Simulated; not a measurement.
# Bands by layer and vacuum level of monolayer ScCl3, part 3 of 3

Aim: the bands that angle-resolved photoemission would see on monolayer ScCl3, and the vacuum level.

DFT, PBEsol, plane-wave PAW, default files, scalar-relativistic.

So far, gap on the k-mesh (eV): step 2 (relaxation) 3.96.

### Step 3. Layer-resolved bands, DOS and potential (continued)

Regions along c: top from 10.0 to 14.4 Å, middle from 8.4 to 9.6 Å.

States with weight above 0.08 nearest the zero at K of the zone, within the window kept, -2.8 to 6.0 eV (levels that the program groups as degenerate share a row):

| E (eV) | weight, total | weight, top | weight, middle |
| --- | --- | --- | --- |
| -2.06 | 2.00 | 0.67 | 0.27 |
| -1.78 | 2.00 | 0.60 | 0.40 |
| -1.65 | 1.00 | 0.31 | 0.16 |
| -1.63 | 1.00 | 0.32 | 0.16 |
| -0.98 | 1.00 | 0.30 | 0.17 |
| -0.75 | 1.00 | 0.37 | 0.07 |
| -0.62 | 2.00 | 0.67 | 0.24 |
| -0.43 | 2.00 | 0.73 | 0.15 |
| -0.31 | 1.00 | 0.35 | 0.09 |
| -0.15 | 2.00 | 0.68 | 0.20 |

States with weight above 0.08 nearest the zero at Γ of the zone, within the window kept, -2.8 to 6.0 eV (levels that the program groups as degenerate share a row):

| E (eV) | weight, total | weight, top | weight, middle |
| --- | --- | --- | --- |
| -2.04 | 2.00 | 0.63 | 0.33 |
| -2.01 | 2.00 | 0.66 | 0.25 |
| -1.72 | 1.00 | 0.39 | 0.05 |
| -1.62 | 2.00 | 0.58 | 0.42 |
| -1.07 | 1.00 | 0.36 | 0.09 |
| -0.97 | 2.00 | 0.55 | 0.46 |
| -0.46 | 1.00 | 0.40 | 0.04 |
| -0.40 | 1.00 | 0.30 | 0.14 |
| -0.19 | 2.00 | 0.68 | 0.21 |
| -0.01 | 2.00 | 0.77 | 0.09 |

States with weight above 0.08 nearest the zero at M of the zone, within the window kept, -2.8 to 6.0 eV (levels that the program groups as degenerate share a row):

| E (eV) | weight, total | weight, top | weight, middle |
| --- | --- | --- | --- |
| -1.28 | 1.00 | 0.34 | 0.11 |
| -1.24 | 1.00 | 0.35 | 0.10 |
| -0.94 | 1.00 | 0.33 | 0.14 |
| -0.84 | 1.00 | 0.34 | 0.12 |
| -0.70 | 1.00 | 0.32 | 0.14 |
| -0.47 | 1.00 | 0.36 | 0.09 |
| -0.33 | 1.00 | 0.32 | 0.12 |
| -0.30 | 1.00 | 0.36 | 0.09 |
| -0.12 | 1.00 | 0.35 | 0.09 |
| 0.00 | 1.00 | 0.38 | 0.05 |

The largest force component on a free atom is 0.023 eV/Å, so the atoms are at rest for these settings too.

### Step 4. Core levels by total-energy differences

One site of each element is chosen, so the run gives levels and no shifts between sites. Each chosen atom gets a core hole in a self-consistent pass of its own.

input.yaml reads:

```yaml
crystal:
  lattice:
    - [6.3840000001, 0.0, 0.0]
    - [-3.1920000001, 5.5287061779, 0.0]
    - [0.0, 0.0, 17.91592]
  atoms:
    - { symbol: Cl, position: [1.0303996214, 0.3333262954, 0.578516558] }
    - { symbol: Cl, position: [0.302926674, -0.0303996214, 0.578516558] }
    - { symbol: Cl, position: [0.6666737046, 0.697073326, 0.578516558] }
    - { symbol: Sc, position: [0.3333333333, 0.6666666667, 0.5000133508] }
    - { symbol: Sc, position: [0.0, 0.0, 0.4999866492] }
    - { symbol: Cl, position: [0.3029337119, 0.3333403712, 0.421483442] }
    - { symbol: Cl, position: [1.0304066593, 0.6970662881, 0.421483442] }
    - { symbol: Cl, position: [0.6666596288, -0.0304066593, 0.421483442] }
kpoints:
  mp_grid: { grid: [6, 6, 1] }
scf:
  occupations: { method: fermi_dirac, width: 0.02 }
  n_extra_bands: 8
hamiltonian:
  xc: pbesol
  pseudopotentials: { kind: paw }
output:
  forces: true
  write_potential: true
  volumetric_format: []
  core_levels:
    shells: { Sc: "2p", Cl: "2p" }
    counted_from: conduction_bottom
    add_spin: always
```

Command:

```console
$ dft run input.yaml --threads 4 --pin off --max-ram 8192MiB --backend cpu --events-out ev --progress --plain --runs-dir out
```

Numbers of over 12 decimals in the logs are rounded to 6 here.

Output:

```text
[...]
Crystal: 8 atoms, lattice volume = 632.347 Å³
Basis set: ecut = 420 eV, 12359 PW (Γ), exchange–correlation on 90×90×240 points (8 copies of the dense FFT grid, shifted against one another)
Bands: 40, of which v1, the nominal top of the filled ones, is band 32 counted from 1 (31 counted from 0)
Symmetry: 6 space group operations
[...]
k-points: 8 of 36
[...]
SCF iter   1: F=—  HF=-10604.651938 eV  |F-HF|=—  |Δ(HF+E_count)|=         —  Δρ=2.32e-3  dr2=6.24e-2  ethr=1.77e-3  ⟨swp⟩=7.2  Hψ=1408  notcnv=0
[...]
SCF iter   7: F=-10604.639520 eV  HF=-10604.639520 eV  |F-HF|=3.35e-9  |Δ(HF+E_count)|=   1.13e-7  Δρ=7.79e-7  dr2=4.12e-9  ethr=1.56e-10  ⟨swp⟩=14.8  Hψ=2424  notcnv=0
SCF 1 converged in 7 iterations: F = -10604.639520 eV  dr2 = 4.12e-9
[...]
── core hole 1/2: 2p of Cl 0 ──
── 2p of Cl 0: 199.508 eV over the cell without the hole, in 16 iterations ──
── core hole 2/2: 2p of Sc 3 ──
── 2p of Sc 3: 399.386 eV over the cell without the hole, in 15 iterations ──
SCF converged after 7 iterations
Free energy (F): -10604.639520 eV
[...]
Internal energy: -10604.639520 eV  (E = F + TS)
E sigma→0 (E₀):  -10604.639520 eV
Fermi energy:    -2.988664 eV
[...]
--- Forces (eV/Å), atoms counted from 1 ---
  atom   1  Cl     0.00461385    -0.00026837     0.02289880
  atom   2  Cl    -0.00253934    -0.00386153     0.02289880
  atom   3  Cl    -0.00207451     0.00412990     0.02289880
  atom   4  Sc     0.00000000    -0.00000000    -0.00084435
  atom   5  Sc    -0.00000000     0.00000000     0.00084435
  atom   6  Cl    -0.00461385     0.00026837    -0.02289880
  atom   7  Cl     0.00253934     0.00386153    -0.02289880
  atom   8  Cl     0.00207451    -0.00412990    -0.02289880
  max |Σ_I F_I| component: 1.04e-17 eV/Å
--- Band table (eV; the first three rows and the last of 8) ---
  k-point 0: bands = [... 28 lower, -5.1361, -5.1361, -4.9608, -4.9608, -0.6828, -0.6828, -0.6771, -0.6643, ... 4 higher]
  k-point 1: bands = [... 28 lower, -5.2110, -5.1605, -5.0898, -5.0050, -0.8135, -0.7635, -0.6655, -0.4935, ... 4 higher]
  k-point 2: bands = [... 28 lower, -5.3658, -5.2272, -5.0475, -4.9987, -0.9251, -0.9199, -0.6311, -0.5352, ... 4 higher]
  k-point 7: bands = [... 28 lower, -5.3766, -5.2619, -5.1035, -5.1035, -1.0052, -1.0052, -0.6678, -0.5522, ... 4 higher]
--- Core levels from the conduction bottom, as differences alone (as output.core_levels.counted_from types it; a hole's nearest image at 6.4 Å) ---
  the holes have spin, as output.core_levels.add_spin types it
  atom         alike  shell      binding/eV   shift/eV difference/eV images/eV   SCF
  Cl 0             6     2p               –     +0.000       199.508         –    16
  Sc 3             2     2p               –     +0.000       399.386         –    15
  the dataset of Cl with a 2p hole: scattering error 0.000 eV (0.001 eV in the local channel); free atom: scalar-relativistic, large and small components
  the two lines of Cl's 2p: 2p1/2 +1.086 eV and 2p3/2 -0.543 eV off its levels, 1 : 2 in strength
  the dataset of Sc with a 2p hole: scattering error 0.004 eV; free atom: scalar-relativistic, large and small components
  the two lines of Sc's 2p: 2p1/2 +3.005 eV and 2p3/2 -1.503 eV off its levels, 1 : 2 in strength
```

Run time: 44 s. Hardware: 4 threads of AMD EPYC 7B13 (Zen 3), shared host; peak memory 1.6 GiB; 2.8 min of CPU time.

Each level is the free energy with the hole less that without it. The electron stays in the lowest empty state, so these are excitation energies, not binding energies. The hole's nearest image is 6.4 Å away.

| atom | region | shell | level (eV) | shift (eV) | j lines (eV) | doubts |
| --- | --- | --- | --- | --- | --- | --- |
| Cl1 | layer 1 | 2p | 199.51 | - | 200.59 / 198.97 | - |
| Sc4 | layer 2 | 2p | 399.39 | - | 402.39 / 397.88 | - |

Levels of p, d and f shells are means over their two j lines, weighted by degeneracy; the splitting comes from the atom's own solve. 

### Step 5. Maps in the surface zone

Analysers record intensity over the zone at fixed energy, so the same weights are taken on a square grid of wave vectors.

input.yaml, the sections that differ from step 4:

```yaml
scf:
  occupations: { method: fermi_dirac, width: 0.02 }
  n_extra_bands: 13
output:
  forces: true
  write_potential: true
  volumetric_format: []
  eigenstates:
    kpoints:
      - [0.2836882, -0.2621883, 0.0]
      - [0.3433808, -0.2920347, 0.0]
      - [0.4030735, -0.321881, 0.0]
      - [0.4627661, -0.3517273, 0.0]
      - [-0.4775412, -0.3815736, 0.0]
      - [-0.4178486, -0.41142, 0.0]
      # [... 305 more points ...]
      - [-0.0596927, 0.0298463, 0.0]
      - [0.0, 0.0, 0.0]
    e_range: [-3.0, 1.5]
    unfold:
      supercell_matrix: [[1, 0, 0], [0, 1, 0], [0, 0, 1]]
      layers:
        axis: 3
        edges: [0.198218, 0.441109, 0.46651, 0.53349, 0.558891, 0.801781]
# crystal, kpoints, hamiltonian: as in step 4
```

Output:

```text
[...]
Crystal: 8 atoms, lattice volume = 632.347 Å³
Basis set: ecut = 420 eV, 12359 PW (Γ), exchange–correlation on 90×90×240 points (8 copies of the dense FFT grid, shifted against one another)
Bands: 45, of which v1, the nominal top of the filled ones, is band 32 counted from 1 (31 counted from 0)
Symmetry: 6 space group operations
[...]
k-points: 8 of 36
[...]
SCF iter   1: F=—  HF=-10604.652191 eV  |F-HF|=—  |Δ(HF+E_count)|=         —  Δρ=2.32e-3  dr2=6.15e-2  ethr=1.77e-3  ⟨swp⟩=9.0  Hψ=1746  notcnv=0
[...]
SCF iter   7: F=-10604.639520 eV  HF=-10604.639520 eV  |F-HF|=3.09e-9  |Δ(HF+E_count)|=   1.70e-7  Δρ=6.78e-7  dr2=3.73e-9  ethr=1.56e-10  ⟨swp⟩=20.8  Hψ=2683  notcnv=0
SCF 1 converged in 7 iterations: F = -10604.639520 eV  dr2 = 3.73e-9
[...]
SCF converged after 7 iterations
Free energy (F): -10604.639520 eV
[...]
Internal energy: -10604.639520 eV  (E = F + TS)
E sigma→0 (E₀):  -10604.639520 eV
Fermi energy:    -2.988649 eV
[...]
--- Forces (eV/Å), atoms counted from 1 ---
  atom   1  Cl     0.00460897    -0.00026863     0.02289964
  atom   2  Cl    -0.00253712    -0.00385717     0.02289964
  atom   3  Cl    -0.00207185     0.00412580     0.02289964
  atom   4  Sc     0.00000000    -0.00000000    -0.00084444
  atom   5  Sc     0.00000000     0.00000000     0.00084444
  atom   6  Cl    -0.00460897     0.00026863    -0.02289964
  atom   7  Cl     0.00253712     0.00385717    -0.02289964
  atom   8  Cl     0.00207185    -0.00412580    -0.02289964
  max |Σ_I F_I| component: 6.94e-18 eV/Å
--- Band table (eV; the first three rows and the last of 8) ---
  k-point 0: bands = [... 28 lower, -5.1361, -5.1361, -4.9608, -4.9608, -0.6827, -0.6827, -0.6771, -0.6643, ... 9 higher]
  k-point 1: bands = [... 28 lower, -5.2110, -5.1605, -5.0898, -5.0050, -0.8135, -0.7635, -0.6655, -0.4935, ... 9 higher]
  k-point 2: bands = [... 28 lower, -5.3658, -5.2272, -5.0475, -4.9987, -0.9251, -0.9199, -0.6311, -0.5352, ... 9 higher]
  k-point 7: bands = [... 28 lower, -5.3766, -5.2619, -5.1035, -5.1035, -1.0052, -1.0052, -0.6678, -0.5521, ... 9 higher]
```

The job ended after 86 s (4 threads; peak memory 4.7 GiB).

A(k, E = -0.30 eV), top over kx and ky. Zero: valence-band maximum; centre [0, 0, 0]; axes [1, 0, 0], [0, 1, 0].

Ten even steps from '0' (2.10 eV⁻¹) to '9' (2.98 eV⁻¹):
```
1012456895210125986542101
4334678885322235888764334
6789987775433345777899876
6677887785332335877887766
2123567895211125987653212
0002355796200026975532000
0012333488300038843332100
1122321158521258511232211
4233210026766676200123324
7543210026766676200123457
9765311147532357410135679
8887654576311136754567888
7789998775210125778999877
8887654576311136754567888
9765310147532357411135679
7543210026766676200123457
4233210026766676200123324
1122321158521258511232211
0012333488300038843332100
0002355796200026975532000
2123567895211125987653212
6677887785332335877887766
6789987775433345777899876
4334678885322235888764334
1012456895210125986542101
```
Columns: kx (Å⁻¹) from -0.705 to 0.705; rows upwards: ky (Å⁻¹) from -0.705 to 0.705.

Levels are drawn here with a half width of 0.15 eV, so heights of A(k,E) don't compare between steps with other widths.

In the map at -0.30 eV the intensity peaks 0.47 Å⁻¹ from the map's centre (the map runs past the first zone), and 100 % of the points pass 30 % of that peak; the grid step of 0.06 Å⁻¹ is coarse against sharp contours.

### Step 6. Another try

In this try the input is made faulty on purpose, to show what that does.

This step: DFT, PBEsol, plane-wave PAW, default files, scalar-relativistic; changed: crystal.atoms[0].position = [0.0, 0.0, 0.49998665], scf.max_iter = 75.

input.yaml reads:

```yaml
crystal:
  lattice:
    - [6.3840000001, 0.0, 0.0]
    - [-3.1920000001, 5.5287061779, 0.0]
    - [0.0, 0.0, 17.91592]
  atoms:
    - { symbol: Cl, position: [0.0, 0.0, 0.49998665] }
    - { symbol: Cl, position: [0.302926674, -0.0303996214, 0.578516558] }
    - { symbol: Cl, position: [0.6666737046, 0.697073326, 0.578516558] }
    - { symbol: Sc, position: [0.3333333333, 0.6666666667, 0.5000133508] }
    - { symbol: Sc, position: [0.0, 0.0, 0.4999866492] }
    - { symbol: Cl, position: [0.3029337119, 0.3333403712, 0.421483442] }
    - { symbol: Cl, position: [1.0304066593, 0.6970662881, 0.421483442] }
    - { symbol: Cl, position: [0.6666596288, -0.0304066593, 0.421483442] }
kpoints:
  mp_grid: { grid: [6, 6, 1] }
scf:
  occupations: { method: fermi_dirac, width: 0.02 }
  n_extra_bands: 13
  max_iter: 75
hamiltonian:
  xc: pbesol
  pseudopotentials: { kind: paw }
output:
  forces: true
  write_potential: true
  volumetric_format: []
  dos:
    projected: true
    de: 0.05
    e_range: [-30, 12]
    method: { smearing: { sigma: 0.12, scheme: gaussian } }
```

Output:

```text
Error: atoms 0 (Cl) and 4 (Sc) coincide: fractional positions [0.0, 0.0, 0.49998665] and [0.0, 0.0, 0.4999866492] are 1.43e-8 Å apart, within the symmetry tolerance 1e-5 (fractional) on every axis — remove the duplicate or separate the sites (indices count the expanded atom list at the failing check: the typed cell's during the `space_group:` round-trip, otherwise the final one with `supercell:` and `defects:` applied)
```

The job ended after 0.04 s (4 threads; peak memory 0.044 GiB).

The run ended with an error.

The program's message: “Error: atoms 0 (Cl) and 4 (Sc) coincide: fractional positions [0.0, 0.0, 0.49998665] and [0.0, 0.0, 0.4999866492] are 1.43e-8 Å apart, within the symmetry tolerance 1e-5 (fractional) on every axis — r …”

The change that led to it: crystal.atoms[0].position = [0.0, 0.0, 0.49998665].

### Step 7. Results

```yaml
ionisation_potential: 8.15 eV
electron_affinity_kohn_sham: 4.21 eV
```

The valence top of monolayer ScCl3 lies 8.15 eV below the vacuum and the lowest empty level 4.21 eV. The gap on the path is nearly direct (the least direct gap, at M, is within 0.03 eV). At 21.2 eV the valence spectrum has its highest listed peaks within 10.8 eV at 0.2 eV (Cl 3p) and 1.9 eV (Cl 3p). At 1486.7 eV the valence spectrum has its highest listed peaks within 13 eV at 0.2 eV (Cl 3p), 1.9 eV (Cl 3p) and 12.7 eV (Cl 3s). The shell named is the one with most of the intensity, cross sections included, not always the one with most states there. In the main run, from 1486.7 eV towards hard X-rays the Cl 3s share grows by 37 points, as its cross section falls more slowly with photon energy than those of the shells it gains on. The in-plane lattice is the parent's, not this functional's own, and band edges are sensitive to such strain. The affinity uses the Kohn–Sham gap, which is too small, so the true affinity is lower and the true ionisation potential usually higher.

[Logs are printed without paths, hosts, clocks, repeated set-up lines and the standing remarks that a program may print on its own settings, such as how far it seeks lower states.]

[Hosts, paths, dates, database ids (printed as entryN), source tags and the programs' standing remarks are cut or masked in the printed files.]

[Maps of the electrostatic potential energy from the program leave out the sawtooth potential of an applied field or a dipole correction, so their vacuum need not be flat; work functions include it.]
